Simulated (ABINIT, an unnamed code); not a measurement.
**Converging GW for LiTaO3 (R3c) in ABINIT**

Wanted: a converged G0W0 gap of LiTaO3 (R3c), or an estimate of the limit.

Main program and level: ABINIT 10.8.3; LDA and many-body steps on it, plane waves.

### Step 1. The structure

The structure is trigonal, space group R3c (No. 161). The conventional cell has a = 5.154 Å, b = 5.154 Å, c = 13.783 Å, α = 90.00°, β = 90.00°, γ = 120.00°. Nearest to Li lie 6 O at 2.04 to 2.31 Å. Ta has 6 O at 1.91 to 2.07 Å nearest. Nearest to O lie 2 Ta at 1.91 to 2.07 Å and 2 Li at 2.04 to 2.31 Å. Farther neighbours and most contacts between anions are not listed.

The cell and positions come from the Crystallography Open Database and are kept as given unless a step says otherwise. Spin-orbit coupling is left out unless a step names it.

### Step 2. Empty states on the mesh, 4×4×4 mesh, 569 bands

This step: ABINIT 10.8.3; DFT, LDA, plane waves, norm-conserving pseudopotentials.

The sums over transitions need many empty states on a uniform mesh; this step solves for them.

File run.abi:

```
acell 3*1.0 Angstrom
rprim 
  2.576999999999 1.487831643701 4.594333333300
  -2.576999999999 1.487831643701 4.594333333300
  -0.000000000000 -2.975663287402 4.594333333300
ntypat 3
znucl 3 73 8
natom 10
typat 1 1 2 2 3 3 3 3 3 3
xred 
  0.280800000000 0.280800000000 0.280800000000
  0.780800000000 0.780800000000 0.780800000000
  0.000900000000 0.000900000000 0.000900000000
  0.500900000000 0.500900000000 0.500900000000
  0.119270000000 0.363700000000 0.726430000000
  0.726430000000 0.119270000000 0.363700000000
  0.363700000000 0.726430000000 0.119270000000
  0.226430000000 0.863700000000 0.619270000000
  0.863700000000 0.619270000000 0.226430000000
  0.619270000000 0.226430000000 0.863700000000
pp_dirpath "pseudos"
pseudos "Li.upf, Ta.upf, O.upf"
ecut 36
ngkpt 4 4 4
nshiftk 1
shiftk 0 0 0
kptopt 1
chksymbreak 0
iscf -2
irdden 1
istwfk *1
nband 569
nbdbuf 50
tolwfr 1e-09
nstep 60
prtvol 0
indata_prefix "in"
outdata_prefix "out"
tmpdata_prefix "tmp"
```

Run with:

```sh
$ OMP_NUM_THREADS=1 mpirun -n 13 abinit run.abi > log
```

Numbers of over 12 decimals in the logs are rounded to 6 here.

Output:

```text
.Version 10.8.3 of ABINIT. v10.8.2 released Aug 2026.

 Symmetries : space group R3 c (#161); Bravais hR (rhombohedral)
[... echo of the input left out ...]
== DATASET  1 ==================================================================
-   mpi_nproc: 13, omp_nthreads: 1 (-1 if OMP is not activated)

--- !DatasetInfo
iteration_state: {dtset: 1, }
dimensions: {natom: 10, nkpt: 13, mband: 569, nsppol: 1, nspinor: 1, nspden: 1, mpw: 7373, }
cutoff_energies: {ecut:  36.0, pawecutdg:  -1.0, }
[...]
5.91076    5.91289    5.92971    5.95067    5.95069    5.97955    5.99717    5.99737
   6.02092    6.04445    6.04696    6.04773    6.05097    6.05690    6.06492    6.08460
   6.13068
 prteigrs : prtvol=0 or 1, do not print more k-points.

== END DATASET(S) ==============================================================
================================================================================

 -outvars: echo values of variables after computation  --------
            nband         569
             nkpt          13
          spgroup         161
 [... the other variables as echoed above ...]

 Calculation completed.
```

Elapsed: 5.9 min, on 13 MPI ranks of Arm Neoverse V2, shared host; peak memory 2.2 GiB.

Numbers from this step:

| Property | Result |
| --- | --- |
| gap | 3.817 eV |
| k of the valence top | 0, 0, 0 |
| k of the conduction bottom | 0, 0, 0 |
| least direct gap | 3.817 eV |
| k points computed | 13 |
| lowest point of the top converged band, above the valence top | 149.0610 eV |

On this mesh the gap is 3.817 eV.

The density comes from a self-consistent run that is not shown.

### Step 3. Screening, 4×4×4 mesh, 94 bands, screening to 76.2 eV

The RPA dielectric matrix is built and inverted for each q.

This step: RPA screening on LDA, plane waves, norm-conserving pseudopotentials.

run.abi: that of step 2 with these lines changed.

```diff
@@ -28,10 +28,11 @@
 chksymbreak 0
-iscf -2
-irdden 1
 istwfk *1
-nband 569
-nbdbuf 50
-tolwfr 1e-09
-nstep 60
-prtvol 0
+occopt 1
+irdwfk 1
+optdriver 3
+nband 94
+ecuteps 2.8
+inclvkb 2
+awtr 1
+symchi 1
 indata_prefix "in"
```

Run with:

```sh
$ OMP_NUM_THREADS=1 mpirun -n 16 abinit run.abi > log
```

Output:

```text
.Version 10.8.3 of ABINIT. v10.8.2 released Aug 2026.

 Symmetries : space group R3 c (#161); Bravais hR (rhombohedral)
[... echo of the input left out ...]
== DATASET  1 ==================================================================
-   mpi_nproc: 16, omp_nthreads: 1 (-1 if OMP is not activated)

--- !DatasetInfo
iteration_state: {dtset: 1, }
dimensions: {natom: 10, nkpt: 13, mband: 94, nsppol: 1, nspinor: 1, nspden: 1, mpw: 7373, }
cutoff_energies: {ecut:  36.0, pawecutdg:  -1.0, }
electrons: {nelect:   6.80000000E+01, charge:   0.00000000E+00, occopt:   1.00000000E+00, tsmear:   1.00000000E-02, }

 SCREENING: Calculation of the susceptibility and dielectric matrices

 Based on a program developped by R.W. Godby, V. Olevano, G. Onida, and L. Reining.
 Incorporated in ABINIT by V. Olevano, G.-M. Rignanese, and M. Torrent.
.Using double precision arithmetic ; gwpc =  8

[... cell and pseudopotentials left out ...]
--------------------------------------------------------------------------------

 ==== K-mesh for the wavefunctions ====
 Number of points in the irreducible wedge :    13
[... list of points left out ...]
 Together with  6 symmetry operations and time-reversal symmetry
 yields    64 points in the full Brillouin Zone.

 ==== Q-mesh for the screening function ====
 Number of points in the irreducible wedge :    13
[... list of points left out ...]
 Together with  6 symmetry operations and time-reversal symmetry
 yields    64 points in the full Brillouin Zone.

 setmesh: FFT mesh size selected  =    36x   36x   36
          total number of points  =        46656

 vcoul_init : cutoff-mode = AUXILIARY_FUNCTION
 q-points for optical limit:   1
     1)      0.000010    0.000020    0.000030

- screening: taking advantage of time-reversal symmetry
- Maximum band index for partially occupied states nbvw = 34
- Remaining bands to be divided among processors   nbcw = 60
- Number of bands treated by each node ~3

 Number of electrons calculated from density =   68.0000; Expected =   68.0000
 average of density, n =  0.095339
 r_s =    1.3579
 omega_plasma =   29.7845 [eV]

 calculating chi0 at frequencies [eV] :
  1    0.000000E+00    0.000000E+00
  2    0.000000E+00    2.978453E+01

--------------------------------------------------------------------------------
  q-point number  1        q = ( 0.000000, 0.000000, 0.000000) [r.l.u.]
--------------------------------------------------------------------------------
[... chi0 elements left out ...]
 For q-point:  0.000010 0.000020 0.000030
  dielectric constant =   4.9634
  dielectric constant without local fields =   5.2906

  Average fulfillment of the sum rule on Im[epsilon] for q-point    1 :     42.52  [%]
[... wings left out ...]
  q-point number  2        q = ( 0.250000, 0.000000, 0.000000) [r.l.u.]
--------------------------------------------------------------------------------
[... chi0 elements left out ...]
  Average fulfillment of the sum rule on Im[epsilon] for q-point    2 :     58.27  [%]

 [... 11 further q-points ...]
```

Elapsed: 59 s, on 16 MPI ranks; peak memory 9 GiB; 16 min of CPU time.

This step gave:

```yaml
eps_infinity_with_local_fields_on_this_mesh_along_the_program_s_q_direction: 4.963
the_same_without_local_fields: 5.291
plasma_frequency: 29.78 eV
plane_waves_in_the_screening_matrix: 169
```

Local fields lower ε∞ by 6 %.

### Step 4. 94 bands, 76.2 eV

The self-energy is evaluated for the states that the input lists, and the levels follow from it, in one-shot runs by the linearised quasiparticle equation.

This step: G0W0 on LDA, plane waves, norm-conserving pseudopotentials.

run.abi: that of step 3 with these lines changed.

```diff
@@ -31,8 +31,15 @@
 irdwfk 1
-optdriver 3
+optdriver 4
 nband 94
+gwcalctyp 0
+ecutsigx 36
+symsigma 1
+nkptgw 1
+kptgw 
+  0.0000000000 0.0000000000 0.0000000000
+bdgw 
+  33 36
 ecuteps 2.8
-inclvkb 2
-awtr 1
-symchi 1
+irdscr 1
+ppmodel 1
 indata_prefix "in"
```

Output:

```text
.Version 10.8.3 of ABINIT. v10.8.2 released Aug 2026.

 Symmetries : space group R3 c (#161); Bravais hR (rhombohedral)
[... echo of the input left out ...]
== DATASET  1 ==================================================================
-   mpi_nproc: 16, omp_nthreads: 1 (-1 if OMP is not activated)

--- !DatasetInfo
iteration_state: {dtset: 1, }
dimensions: {natom: 10, nkpt: 13, mband: 94, nsppol: 1, nspinor: 1, nspden: 1, mpw: 7373, }
cutoff_energies: {ecut:  36.0, pawecutdg:  -1.0, }
electrons: {nelect:   6.80000000E+01, charge:   0.00000000E+00, occopt:   1.00000000E+00, tsmear:   1.00000000E-02, }

 SIGMA: Calculation of the GW corrections

 Based on a program developped by R.W. Godby, V. Olevano, G. Onida, and L. Reining.
 Incorporated in ABINIT by V. Olevano, G.-M. Rignanese, and M. Torrent.
.Using double precision arithmetic ; gwpc =  8

[... cell and pseudopotentials left out ...]
--------------------------------------------------------------------------------

 ==== K-mesh for the wavefunctions ====
 Number of points in the irreducible wedge :    13
[... list of points left out ...]
 Together with  6 symmetry operations and time-reversal symmetry
 yields    64 points in the full Brillouin Zone.

 ==== Q-mesh for screening function ====
 Number of points in the irreducible wedge :    13
[... list of points left out ...]
 Together with  6 symmetry operations and time-reversal symmetry
 yields    64 points in the full Brillouin Zone.

 vcoul_init : cutoff-mode = AUXILIARY_FUNCTION
 q-points for optical limit:   1
     1)      0.000010    0.000020    0.000030
 setmesh: FFT mesh size selected  =    60x   60x   60
          total number of points  =       216000

 Number of electrons calculated from density =   68.0000; Expected =   68.0000
 average of density, n =  0.095339
 r_s =    1.3579
 omega_plasma =   29.7845 [eV]

 === KS Band Gaps ===
  >>>> For spin  1
   Minimum direct gap =   3.8169 [eV], located at k-point      :   0.0000  0.0000  0.0000
   Fundamental gap    =   3.8169 [eV], Top of valence bands at :   0.0000  0.0000  0.0000
                                       Bottom of conduction at :   0.0000  0.0000  0.0000
 SIGMA fundamental parameters:
 PLASMON POLE MODEL  1
 number of plane-waves for SigmaX                 7325
 number of plane-waves for SigmaC and W            169
 number of plane-waves for wavefunctions          7325
 number of bands                                    94
 number of independent spin polarizations            1
 number of spinorial components                      1
 number of k-points in IBZ                          13
 number of q-points in IBZ                          13
 number of symmetry operations                       6
 number of k-points in BZ                           64
 number of q-points in BZ                           64
 number of frequencies for dSigma/dE                 9
 frequency step for dSigma/dE [eV]                0.25
 number of omega for Sigma on real axis              0
 max omega for Sigma on real axis  [eV]           0.00
 zcut for avoiding poles [eV]                     0.10

 EPSILON^-1 parameters (SCR file):
 dimension of the eps^-1 matrix on file            169
 dimension of the eps^-1 matrix used               169
 number of plane-waves for wavefunctions          7325
 number of bands                                    94
 number of q-points in IBZ                          13
 number of frequencies                               2
 number of real frequencies                          1
 number of imag frequencies                          1

 matrix elements of self-energy operator (all in [eV])

 Perturbative Calculation

--- !SelfEnergy_ee
iteration_state: {dtset: 1, }
kpoint     : [   0.000,    0.000,    0.000, ]
spin       : 1
KS_gap     :    3.817
QP_gap     :    6.022
Delta_QP_KS:    2.205
data: !SigmaeeData |
     Band     E0 <VxcDFT>   SigX SigC(E0)      Z dSigC/dE  Sig(E)    E-E0       E
       33   3.889 -19.694 -24.906   5.046   0.782  -0.278 -19.824  -0.129   3.759
       34   3.889 -19.694 -24.906   5.046   0.782  -0.278 -19.824  -0.129   3.759
       35   7.706 -15.964  -9.978  -3.490   0.832  -0.202 -13.888   2.075   9.781
       36   7.706 -15.964  -9.978  -3.490   0.832  -0.202 -13.888   2.075   9.781

== END DATASET(S) ==============================================================
================================================================================

 -outvars: echo values of variables after computation  --------
           etotal      0.0000000000E+00
            nband          94
             nkpt          13
          spgroup         161
 [... the other variables as echoed above ...]

 Calculation completed.
```

Elapsed: 3.9 s, on 16 MPI ranks; peak memory 4.7 GiB.

Numbers from this step:

```
G0W0 gap on the points computed              : 6.022 eV
starting gap on the mesh                     : 3.817 eV
k of the valence top                         : 0, 0, 0
k of the conduction bottom                   : 0, 0, 0
Z at the valence top                         : 0.782
Z at the conduction bottom                   : 0.832
least direct G0W0 gap on the computed points : 6.022 eV
```

The gap on the mesh goes from 3.82 eV to 6.02 eV, a correction of +2.21 eV.

### Step 5. Screening, 4×4×4 mesh, 232 bands, screening to 141.5 eV

This step: RPA screening on LDA, plane waves, norm-conserving pseudopotentials.

run.abi: that of step 4 with these lines changed.

```diff
@@ -31,15 +31,8 @@
 irdwfk 1
-optdriver 4
-nband 94
-gwcalctyp 0
-ecutsigx 36
-symsigma 1
-nkptgw 1
-kptgw 
-  0.0000000000 0.0000000000 0.0000000000
-bdgw 
-  33 36
-ecuteps 2.8
-irdscr 1
-ppmodel 1
+optdriver 3
+nband 232
+ecuteps 5.2
+inclvkb 2
+awtr 1
+symchi 1
 indata_prefix "in"
```

Output:

```text
.Version 10.8.3 of ABINIT. v10.8.2 released Aug 2026.

 Symmetries : space group R3 c (#161); Bravais hR (rhombohedral)
[... echo of the input left out ...]
== DATASET  1 ==================================================================
-   mpi_nproc: 16, omp_nthreads: 1 (-1 if OMP is not activated)

--- !DatasetInfo
iteration_state: {dtset: 1, }
dimensions: {natom: 10, nkpt: 13, mband: 232, nsppol: 1, nspinor: 1, nspden: 1, mpw: 7373, }
cutoff_energies: {ecut:  36.0, pawecutdg:  -1.0, }
electrons: {nelect:   6.80000000E+01, charge:   0.00000000E+00, occopt:   1.00000000E+00, tsmear:   1.00000000E-02, }

 SCREENING: Calculation of the susceptibility and dielectric matrices

 Based on a program developped by R.W. Godby, V. Olevano, G. Onida, and L. Reining.
 Incorporated in ABINIT by V. Olevano, G.-M. Rignanese, and M. Torrent.
.Using double precision arithmetic ; gwpc =  8

[... cell and pseudopotentials left out ...]
--------------------------------------------------------------------------------

 ==== K-mesh for the wavefunctions ====
 Number of points in the irreducible wedge :    13
[... list of points left out ...]
 Together with  6 symmetry operations and time-reversal symmetry
 yields    64 points in the full Brillouin Zone.

 ==== Q-mesh for the screening function ====
 Number of points in the irreducible wedge :    13
[... list of points left out ...]
 Together with  6 symmetry operations and time-reversal symmetry
 yields    64 points in the full Brillouin Zone.

 setmesh: FFT mesh size selected  =    40x   40x   40
          total number of points  =        64000

 vcoul_init : cutoff-mode = AUXILIARY_FUNCTION
 q-points for optical limit:   1
     1)      0.000010    0.000020    0.000030

- screening: taking advantage of time-reversal symmetry
- Maximum band index for partially occupied states nbvw = 34
- Remaining bands to be divided among processors   nbcw = 198
- Number of bands treated by each node ~12

 Number of electrons calculated from density =   68.0000; Expected =   68.0000
 average of density, n =  0.095339
 r_s =    1.3579
 omega_plasma =   29.7845 [eV]

 calculating chi0 at frequencies [eV] :
  1    0.000000E+00    0.000000E+00
  2    0.000000E+00    2.978453E+01

--------------------------------------------------------------------------------
  q-point number  1        q = ( 0.000000, 0.000000, 0.000000) [r.l.u.]
--------------------------------------------------------------------------------
[... chi0 elements left out ...]
 For q-point:  0.000010 0.000020 0.000030
  dielectric constant =   4.9194
  dielectric constant without local fields =   5.3449

  Average fulfillment of the sum rule on Im[epsilon] for q-point    1 :     73.03  [%]
[... wings left out ...]
  q-point number  2        q = ( 0.250000, 0.000000, 0.000000) [r.l.u.]
--------------------------------------------------------------------------------
[... chi0 elements left out ...]
  Average fulfillment of the sum rule on Im[epsilon] for q-point    2 :     81.48  [%]

 [... 11 further q-points ...]
```

Elapsed: 5 min, on 16 MPI ranks; peak memory 14 GiB; 80 min of CPU time.

Numbers from this step:

| Property | Result |
| --- | --- |
| ε∞ with local fields, on this mesh, along the program's q direction | 4.919 |
| the same without local fields | 5.345 |
| plasma frequency | 29.78 eV |
| plane waves in the screening matrix | 405 |

[end of part 1 of 2]

[Paths, hosts, dates, memory and timing lines, banners, echoed tables and standing remarks are left out of the program output.]

[Logs are printed without paths, hosts, clocks, repeated set-up lines and the standing remarks that a program may print on its own settings, such as how far it seeks lower states.]

[Runs of the session that timed out or met a known fault of the program may be left out.]

[Hosts, paths, dates, database ids (printed as entryN), source tags and the programs' standing remarks are cut or masked in the printed files.]

[G0W0 gaps are taken among the corrected bands and points alone; a level outside them can change the order at an edge.]

[Where the unnamed code stands beside ABINIT at settings called matched, ABINIT's density can come from a denser mesh and the files from another edition; pairs whose starting gaps differed by over 0.03 eV were left out, so agreement reads better than it is.]
